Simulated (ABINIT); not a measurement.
# Quasiparticle gap of SnS2 (Berndtite-2T) in ABINIT, part 2 of 3

How does a plane-wave GW calculation on SnS2 (Berndtite-2T) run from the first input to the gap?

ABINIT 10.8.3; PBE and many-body steps on it, plane waves. Known limits of the many-body steps: not at the basis limit; no spin-orbit coupling; coarse k mesh.

So far. Step 2 (Ground state): The gap is indirect, with the least direct gap 0.49 eV higher.

The database entry behind the starting cell differs from later determinations by our own check (c about 0.5 % short), so it need not match the best structure at ambient conditions.

**3. Bands along the symmetry lines**

Level of this step: DFT, PBE, plane waves, norm-conserving pseudopotentials (ABINIT).

Levels along a band path, at the cheap level, show where the edges lie and whether the meshes to come will hold them.

Input file run.abi:

```
acell 3*1.0 Angstrom
rprim 
  3.639000000016 -0.000000000004 0.000000000000
  -1.819500000005 3.151466444388 0.000000000000
  0.000000000000 0.000000000000 5.868000000000
ntypat 2
znucl 50 16
natom 3
typat 1 2 2
xred 
  0.000000000000 0.000000000000 0.000000000000
  0.333333333333 0.666666666667 0.250000000000
  0.666666666667 0.333333333333 0.750000000000
pp_dirpath "pseudos"
pseudos "Sn.upf, S.upf"
ecut 38
iscf -2
irdden 1
kptopt 0
nkpt 75
kpt 
  0.00000000 0.00000000 0.00000000
  0.06250000 0.00000000 0.00000000
  0.12500000 0.00000000 0.00000000
  0.18750000 0.00000000 0.00000000
  0.25000000 0.00000000 0.00000000
  0.31250000 0.00000000 0.00000000
  0.37500000 0.00000000 0.00000000
  0.43750000 0.00000000 0.00000000
  0.50000000 0.00000000 0.00000000
  0.47916667 0.04166667 0.00000000
  0.45833333 0.08333333 0.00000000
  0.43750000 0.12500000 0.00000000
  0.41666666 0.16666666 0.00000000
  0.39583333 0.20833333 0.00000000
  0.37500000 0.25000000 0.00000000
  0.35416666 0.29166666 0.00000000
  0.33333333 0.33333333 0.00000000
  0.29166666 0.29166666 0.00000000
  0.25000000 0.25000000 0.00000000
  0.20833333 0.20833333 0.00000000
  0.16666666 0.16666666 0.00000000
  0.12500000 0.12500000 0.00000000
  0.08333333 0.08333333 0.00000000
  0.04166667 0.04166667 0.00000000
  0.00000000 0.00000000 0.00000000
  0.00000000 0.00000000 0.06250000
  0.00000000 0.00000000 0.12500000
  0.00000000 0.00000000 0.18750000
  0.00000000 0.00000000 0.25000000
  0.00000000 0.00000000 0.31250000
  0.00000000 0.00000000 0.37500000
  0.00000000 0.00000000 0.43750000
  0.00000000 0.00000000 0.50000000
  0.06250000 0.00000000 0.50000000
  0.12500000 0.00000000 0.50000000
  0.18750000 0.00000000 0.50000000
  0.25000000 0.00000000 0.50000000
  0.31250000 0.00000000 0.50000000
  0.37500000 0.00000000 0.50000000
  0.43750000 0.00000000 0.50000000
  0.50000000 0.00000000 0.50000000
  0.47916667 0.04166667 0.50000000
  0.45833333 0.08333333 0.50000000
  0.43750000 0.12500000 0.50000000
  0.41666666 0.16666666 0.50000000
  0.39583333 0.20833333 0.50000000
  0.37500000 0.25000000 0.50000000
  0.35416666 0.29166666 0.50000000
  0.33333333 0.33333333 0.50000000
  0.29166666 0.29166666 0.50000000
  0.25000000 0.25000000 0.50000000
  0.20833333 0.20833333 0.50000000
  0.16666666 0.16666666 0.50000000
  0.12500000 0.12500000 0.50000000
  0.08333333 0.08333333 0.50000000
  0.04166667 0.04166667 0.50000000
  0.00000000 0.00000000 0.50000000
  0.50000000 0.00000000 0.50000000
  0.50000000 0.00000000 0.43750000
  0.50000000 0.00000000 0.37500000
  0.50000000 0.00000000 0.31250000
  0.50000000 0.00000000 0.25000000
  0.50000000 0.00000000 0.18750000
  0.50000000 0.00000000 0.12500000
  0.50000000 0.00000000 0.06250000
  0.50000000 0.00000000 0.00000000
  0.33333333 0.33333333 0.50000000
  0.33333333 0.33333333 0.43750000
  0.33333333 0.33333333 0.37500000
  0.33333333 0.33333333 0.31250000
  0.33333333 0.33333333 0.25000000
  0.33333333 0.33333333 0.18750000
  0.33333333 0.33333333 0.12500000
  0.33333333 0.33333333 0.06250000
  0.33333333 0.33333333 0.00000000
istwfk *1
nband 24
nbdbuf 2
tolwfr 1e-08
nstep 40
prtwf 0
prtvol 0
indata_prefix "in"
outdata_prefix "out"
tmpdata_prefix "tmp"
```

The run is started by

```
$ OMP_NUM_THREADS=1 mpirun -n 8 abinit run.abi > log
```

Numbers of over 12 decimals in the logs are rounded to 6 here.

The program printed:

```text
.Version 10.8.3 of ABINIT. v10.8.2 released Aug 2026.

 Symmetries : space group P-3 m 1 (#164); Bravais hP (primitive hexag.)
[... echo of the input left out ...]
== DATASET  1 ==================================================================
-   mpi_nproc: 8, omp_nthreads: 1 (-1 if OMP is not activated)

--- !DatasetInfo
iteration_state: {dtset: 1, }
dimensions: {natom: 3, nkpt: 75, mband: 24, nsppol: 1, nspinor: 1, nspden: 1, mpw: 5155, }
cutoff_energies: {ecut:  38.0, pawecutdg:  -1.0, }
electrons: {nelect:   3.40000000E+01, charge:   0.00000000E+00, occopt:   1.00000000E+00, tsmear:   1.00000000E-02, }

 Real(R)+Recip(G) space primitive vectors, cartesian coordinates (Bohr,Bohr^-1):
 R(1)=  6.8767134  0.0000000  0.0000000  G(1)=  0.1454183  0.0839573  0.0000000
 R(2)= -3.4383567  5.9554085  0.0000000  G(2)=  0.0000000  0.1679146  0.0000000
 R(3)=  0.0000000  0.0000000 11.0889129  G(3)=  0.0000000  0.0000000  0.0901802
 Unit cell volume ucvol=  4.5413131E+02 bohr^3
 Angles (23,13,12)=  9.00000000E+01  9.00000000E+01  1.20000000E+02 degrees

 getcut: wavevector=  0.0000  0.0000  0.0000  ngfft=  40  40  64
         ecut(hartree)=     38.000   => boxcut(ratio)=   2.07986

--- Pseudopotential description ------------------------------------------------
- Sn Generated using ONCVPSP code by D. R. Hamann
- 50.00000  22.00000  171031                  znucl, zion, pspdat
12 -101130 2 -1 1628                          pspcod,pspxc,lmax,lloc,mmax
     nproj     2     2     2
  pspatm : epsatm=   27.31087254
         --- l  ekb(1:nproj) -->
             0    9.701792   -0.671203
             1    4.046855   -0.266328
             2   -2.346641   -0.600143
 pspatm: atomic psp has been read  and splines computed

- S Generated using ONCVPSP code by D. R. Hamann
- 16.00000   6.00000  220131                  znucl, zion, pspdat
12 -101130 2 -1 1148                          pspcod,pspxc,lmax,lloc,mmax
     nproj     2     2     2
  pspatm : epsatm=    9.04179067
         --- l  ekb(1:nproj) -->
[...]
pspatm: atomic psp has been read  and splines computed

--------------------------------------------------------------------------------

================================================================================
 prteigrs : about to open file out_EIG
 Non-SCF case, kpt    1 (  0.00000  0.00000  0.00000), residuals and eigenvalues=
  6.69E-09  4.34E-09  8.19E-09  3.37E-09  2.78E-09  8.94E-09  5.47E-09  2.42E-09
  4.99E-09  5.17E-09  3.42E-09  2.27E-09  3.75E-09  6.78E-09  6.24E-09  9.98E-09
  5.60E-09  6.39E-09  3.65E-09  4.43E-09  8.54E-09  8.94E-09  4.13E-08  1.04E-06
 -4.5623E+00 -2.9370E+00 -2.9370E+00 -2.9367E+00 -5.9303E-01 -5.9303E-01
 -5.9136E-01 -5.9033E-01 -5.9033E-01 -3.3160E-01 -2.5474E-01 -2.9832E-02
  1.5448E-01  1.5448E-01  1.6447E-01  1.6447E-01  1.7866E-01  2.5094E-01
[...]
Non-SCF case, kpt    2 (  0.06250  0.00000  0.00000), residuals and eigenvalues=
[...]
Non-SCF case, kpt    3 (  0.12500  0.00000  0.00000), residuals and eigenvalues=
[...]
Non-SCF case, kpt   74 (  0.33333  0.33333  0.06250), residuals and eigenvalues=
[...]
Non-SCF case, kpt   75 (  0.33333  0.33333  0.00000), residuals and eigenvalues=
[...]
4.6459E-02  4.6459E-02  5.9217E-02  1.2602E-01  1.2602E-01  2.5344E-01
  4.3554E-01  4.3554E-01  4.6356E-01  4.6775E-01  5.0692E-01  5.0692E-01

--- !ResultsGS
iteration_state: {dtset: 1, }
comment   : Summary of ground state results
lattice_vectors:
- [  6.8767134,  -0.0000000,   0.0000000, ]
- [ -3.4383567,   5.9554085,   0.0000000, ]
- [  0.0000000,   0.0000000,  11.0889129, ]
lattice_lengths: [   6.87671,    6.87671,   11.08891, ]
lattice_angles: [ 90.000,  90.000, 120.000, ] # degrees, (23, 13, 12)
lattice_volume:   4.5413131E+02
convergence: {deltae:  0.000E+00, res2:  0.000E+00, residm:  9.980E-09, diffor:  0.000E+00, }
etotal    :  -2.43608558E+02
entropy   :   0.00000000E+00
fermie    :   1.78658555E-01
cartesian_stress_tensor: null
pressure_GPa: null
xred      :
- [  0.0000E+00,   0.0000E+00,   0.0000E+00, Sn]
- [  3.3333E-01,   6.6667E-01,   2.5000E-01,  S]
- [  6.6667E-01,   3.3333E-01,   7.5000E-01,  S]
cartesian_forces: null
force_length_stats: {min: null, max: null, mean: null, }

 Integrated electronic density in atomic spheres:
 ------------------------------------------------
 Atom  Sphere_radius  Integrated_density
[...]
================================================================================

 ----iterations are completed or convergence reached----

 Mean square residual over all n,k,spin=   51.351E-10; max=  99.800E-10
 reduced coordinates (array xred) for    3 atoms
[...]
0.333333333333      0.666666666667      0.250000000000
       0.666666666667      0.333333333333      0.750000000000

 cartesian coordinates (angstrom) at end:
    1      0.000000     0.000000     0.000000
    2      2e-12     2.100978     1.467000
    3      1.819500     1.050489     4.401000
 length scales=  1.889726125908  1.889726125908  1.889726125908 bohr
              =  1.000000000000  1.000000000000  1.000000000000 angstroms
 prteigrs : about to open file out_EIG
 Eigenvalues (hartree) for nkpt=  75  k points:
 kpt#   1, nband= 24, wtk=  1.00000, kpt=  0.0000  0.0000  0.0000 (reduced coord)
[...]
kpt#   2, nband= 24, wtk=  1.00000, kpt=  0.0625  0.0000  0.0000 (reduced coord)
[...]
kpt#   3, nband= 24, wtk=  1.00000, kpt=  0.1250  0.0000  0.0000 (reduced coord)
[...]
kpt#  74, nband= 24, wtk=  1.00000, kpt=  0.3333  0.3333  0.0625 (reduced coord)
[...]
kpt#  75, nband= 24, wtk=  1.00000, kpt=  0.3333  0.3333  0.0000 (reduced coord)
[...]
-0.58937   -0.23905   -0.23905   -0.08691    0.04646    0.04646    0.05922    0.12602
   0.12602    0.25344    0.43554    0.43554    0.46356    0.46775    0.50692    0.50692

== END DATASET(S) ==============================================================
================================================================================

 -outvars: echo values of variables after computation  --------
            nband          24
             nkpt          75
          spgroup         164
 [... the other variables as echoed above ...]

 Calculation completed.
```

Run time: 20 s. Hardware: 8 MPI ranks of AMD EPYC 7B13 (Zen 3), shared host; peak memory 0.7 GiB.

This step gave:

```
gap                        : 1.418 eV
k of the valence top       : 0.0417, 0.0417, 0
k of the conduction bottom : 0.5, 0, 0.3125
least direct gap           : 1.946 eV
```

The gap is 1.418 eV, −0.043 eV from the run before at this level.

The electronic bands at the labelled points (eV, zero at the top of the highest filled band):

```csv
point,band 14,band 15,band 16,band 17,band 18,band 19,band 20,band 21
Γ,-0.67,-0.39,-0.39,-0.01,1.96,3.65,5.43,5.43
halfway,-2.21,-1.90,-0.20,-0.17,2.61,4.70,6.16,6.31
M,-2.78,-2.59,-1.06,-0.32,1.71,4.47,5.91,6.11
halfway,-3.22,-2.74,-1.21,-1.11,2.10,5.81,6.07,6.77
K,-3.61,-3.26,-1.44,-1.44,2.03,6.98,6.98,7.74
halfway,-3.33,-1.31,-1.19,-0.17,2.78,5.72,5.78,6.45
Γ,-0.67,-0.39,-0.39,-0.01,1.96,3.65,5.43,5.43
halfway,-0.72,-0.72,-0.32,-0.32,2.65,3.69,5.29,5.29
A,-0.75,-0.75,-0.25,-0.25,3.12,3.73,5.16,5.16
halfway,-1.75,-1.64,-1.34,-0.42,2.35,5.14,6.28,6.41
L,-2.43,-1.84,-0.76,-0.67,1.49,4.69,5.53,6.35
halfway,-3.48,-2.62,-0.59,-0.41,2.37,5.20,5.92,6.28
H,-4.13,-3.64,-0.37,-0.37,3.07,5.36,5.36,7.09
halfway,-2.65,-1.77,-0.88,-0.78,2.77,5.35,6.35,6.43
A,-0.75,-0.75,-0.25,-0.25,3.12,3.73,5.16,5.16
jump to L,-2.43,-1.84,-0.76,-0.67,1.49,4.69,5.53,6.35
halfway,-2.52,-2.39,-0.74,-0.49,1.45,4.56,6.23,6.50
M,-2.78,-2.59,-1.06,-0.32,1.71,4.47,5.91,6.11
jump to H,-4.13,-3.64,-0.37,-0.37,3.07,5.36,5.36,7.09
halfway,-3.90,-3.45,-0.89,-0.89,2.52,6.10,6.10,7.43
K,-3.61,-3.26,-1.44,-1.44,2.03,6.98,6.98,7.74
```

**4. Empty states on the mesh, 3×3×2 mesh, 138 bands**

The sums over transitions need many empty states on a uniform mesh; this step solves for them.

Input file run.abi:

```
acell 3*1.0 Angstrom
rprim 
  3.639000000016 -0.000000000004 0.000000000000
  -1.819500000005 3.151466444388 0.000000000000
  0.000000000000 0.000000000000 5.868000000000
ntypat 2
znucl 50 16
natom 3
typat 1 2 2
xred 
  0.000000000000 0.000000000000 0.000000000000
  0.333333333333 0.666666666667 0.250000000000
  0.666666666667 0.333333333333 0.750000000000
pp_dirpath "pseudos"
pseudos "Sn.upf, S.upf"
ecut 38
ngkpt 3 3 2
nshiftk 1
shiftk 0 0 0
kptopt 1
chksymbreak 0
iscf -2
irdden 1
istwfk *1
nband 138
nbdbuf 12
tolwfr 1e-09
nstep 60
prtvol 0
indata_prefix "in"
outdata_prefix "out"
tmpdata_prefix "tmp"
```

The run is started by

```
$ OMP_NUM_THREADS=1 mpirun -n 6 abinit run.abi > log
```

The program printed:

```text
.Version 10.8.3 of ABINIT. v10.8.2 released Aug 2026.

 Symmetries : space group P-3 m 1 (#164); Bravais hP (primitive hexag.)
[... echo of the input left out ...]
== DATASET  1 ==================================================================
-   mpi_nproc: 6, omp_nthreads: 1 (-1 if OMP is not activated)

--- !DatasetInfo
iteration_state: {dtset: 1, }
dimensions: {natom: 3, nkpt: 6, mband: 138, nsppol: 1, nspinor: 1, nspden: 1, mpw: 5155, }
cutoff_energies: {ecut:  38.0, pawecutdg:  -1.0, }
electrons: {nelect:   3.40000000E+01, charge:   0.00000000E+00, occopt:   1.00000000E+00, tsmear:   1.00000000E-02, }

 Real(R)+Recip(G) space primitive vectors, cartesian coordinates (Bohr,Bohr^-1):
 R(1)=  6.8767134  0.0000000  0.0000000  G(1)=  0.1454183  0.0839573  0.0000000
 R(2)= -3.4383567  5.9554085  0.0000000  G(2)=  0.0000000  0.1679146  0.0000000
 R(3)=  0.0000000  0.0000000 11.0889129  G(3)=  0.0000000  0.0000000  0.0901802
 Unit cell volume ucvol=  4.5413131E+02 bohr^3
 Angles (23,13,12)=  9.00000000E+01  9.00000000E+01  1.20000000E+02 degrees

 getcut: wavevector=  0.0000  0.0000  0.0000  ngfft=  40  40  64
         ecut(hartree)=     38.000   => boxcut(ratio)=   2.07986

--- Pseudopotential description ------------------------------------------------
- Sn Generated using ONCVPSP code by D. R. Hamann
- 50.00000  22.00000  171031                  znucl, zion, pspdat
12 -101130 2 -1 1628                          pspcod,pspxc,lmax,lloc,mmax
     nproj     2     2     2
  pspatm : epsatm=   27.31087254
         --- l  ekb(1:nproj) -->
             0    9.701792   -0.671203
             1    4.046855   -0.266328
             2   -2.346641   -0.600143
 pspatm: atomic psp has been read  and splines computed

- S Generated using ONCVPSP code by D. R. Hamann
- 16.00000   6.00000  220131                  znucl, zion, pspdat
12 -101130 2 -1 1148                          pspcod,pspxc,lmax,lloc,mmax
     nproj     2     2     2
  pspatm : epsatm=    9.04179067
         --- l  ekb(1:nproj) -->
[...]
pspatm: atomic psp has been read  and splines computed

--------------------------------------------------------------------------------

================================================================================
 prteigrs : about to open file out_EIG
 Non-SCF case, kpt    1 (  0.00000  0.00000  0.00000), residuals and eigenvalues=
  3.59E-10  2.40E-10  5.99E-10  1.59E-10  6.03E-11  1.09E-10  8.21E-11  9.27E-11
  7.24E-11  1.21E-10  6.57E-11  6.73E-11  5.19E-11  7.88E-11  5.05E-11  1.62E-10
  6.42E-11  2.21E-10  1.48E-10  4.10E-10  6.42E-10  9.22E-11  8.14E-11  6.27E-10
[...]
6.26E-05  2.90E-05
 -4.5623E+00 -2.9370E+00 -2.9370E+00 -2.9367E+00 -5.9303E-01 -5.9303E-01
 -5.9136E-01 -5.9033E-01 -5.9033E-01 -3.3160E-01 -2.5474E-01 -2.9832E-02
  1.5448E-01  1.5448E-01  1.6447E-01  1.6447E-01  1.7866E-01  2.5094E-01
[...]
2.7834E+00  2.8096E+00  2.8178E+00  2.8178E+00  2.8961E+00  2.8961E+00
  2.9133E+00  2.9135E+00  2.9476E+00  2.9650E+00  2.9768E+00  2.9849E+00
 prteigrs : prtvol=0 or 1, do not print more k-points.

--- !ResultsGS
iteration_state: {dtset: 1, }
comment   : Summary of ground state results
lattice_vectors:
- [  6.8767134,  -0.0000000,   0.0000000, ]
- [ -3.4383567,   5.9554085,   0.0000000, ]
- [  0.0000000,   0.0000000,  11.0889129, ]
lattice_lengths: [   6.87671,    6.87671,   11.08891, ]
lattice_angles: [ 90.000,  90.000, 120.000, ] # degrees, (23, 13, 12)
lattice_volume:   4.5413131E+02
convergence: {deltae:  0.000E+00, res2:  0.000E+00, residm:  9.905E-10, diffor:  0.000E+00, }
etotal    :  -2.43608558E+02
entropy   :   0.00000000E+00
fermie    :   1.78658555E-01
cartesian_stress_tensor: null
pressure_GPa: null
xred      :
- [  0.0000E+00,   0.0000E+00,   0.0000E+00, Sn]
- [  3.3333E-01,   6.6667E-01,   2.5000E-01,  S]
- [  6.6667E-01,   3.3333E-01,   7.5000E-01,  S]
cartesian_forces: null
force_length_stats: {min: null, max: null, mean: null, }

 Integrated electronic density in atomic spheres:
 ------------------------------------------------
 Atom  Sphere_radius  Integrated_density
[...]
================================================================================

 ----iterations are completed or convergence reached----

 Mean square residual over all n,k,spin=   31.719E-11; max=  99.047E-11
 reduced coordinates (array xred) for    3 atoms
[...]
0.333333333333      0.666666666667      0.250000000000
       0.666666666667      0.333333333333      0.750000000000

 cartesian coordinates (angstrom) at end:
    1      0.000000     0.000000     0.000000
    2      2e-12     2.100978     1.467000
    3      1.819500     1.050489     4.401000
 length scales=  1.889726125908  1.889726125908  1.889726125908 bohr
              =  1.000000000000  1.000000000000  1.000000000000 angstroms
 prteigrs : about to open file out_EIG
 Eigenvalues (hartree) for nkpt=   6  k points:
 kpt#   1, nband=138, wtk=  0.05556, kpt=  0.0000  0.0000  0.0000 (reduced coord)
[...]
2.66122    2.75553    2.76775    2.76775    2.77823    2.77823    2.78338    2.80956
   2.81784    2.81784    2.89613    2.89613    2.91326    2.91353    2.94759    2.96495
   2.97675    2.98492
 prteigrs : prtvol=0 or 1, do not print more k-points.

== END DATASET(S) ==============================================================
================================================================================

 -outvars: echo values of variables after computation  --------
            nband         138
             nkpt           6
          spgroup         164
 [... the other variables as echoed above ...]

 Calculation completed.
```

It took 23 s on 6 MPI ranks; peak memory 0.55 GiB.

This step gave:

```yaml
gap: 1.903 eV
k_of_the_valence_top: 0, 0, 0
k_of_the_conduction_bottom: 0.3333, 0, 0.5
least_direct_gap: 1.967 eV
k_points_computed: 6
lowest_point_of_the_top_converged_band_above_the_valence_top: 70.2979 eV
```

On this mesh the gap is 1.903 eV. The earlier step found 1.461 eV, so this mesh misses an edge.

(Continued in part 3 of 3.)

[Paths, hosts, dates, memory and timing lines, banners, echoed tables and standing remarks are left out of the program output.]

[Logs are printed without paths, hosts, clocks, repeated set-up lines and the standing remarks that a program may print on its own settings, such as how far it seeks lower states.]

[Runs of the session that timed out or met a known fault of the program may be left out.]

[Hosts, paths, dates, database ids (printed as entryN), source tags and the programs' standing remarks are cut or masked in the printed files.]

[G0W0 gaps are taken among the corrected bands and points alone; a level outside them can change the order at an edge.]

[Where the unnamed code stands beside ABINIT at settings called matched, ABINIT's density can come from a denser mesh and the files from another edition; pairs whose starting gaps differed by over 0.03 eV were left out, so agreement reads better than it is.]
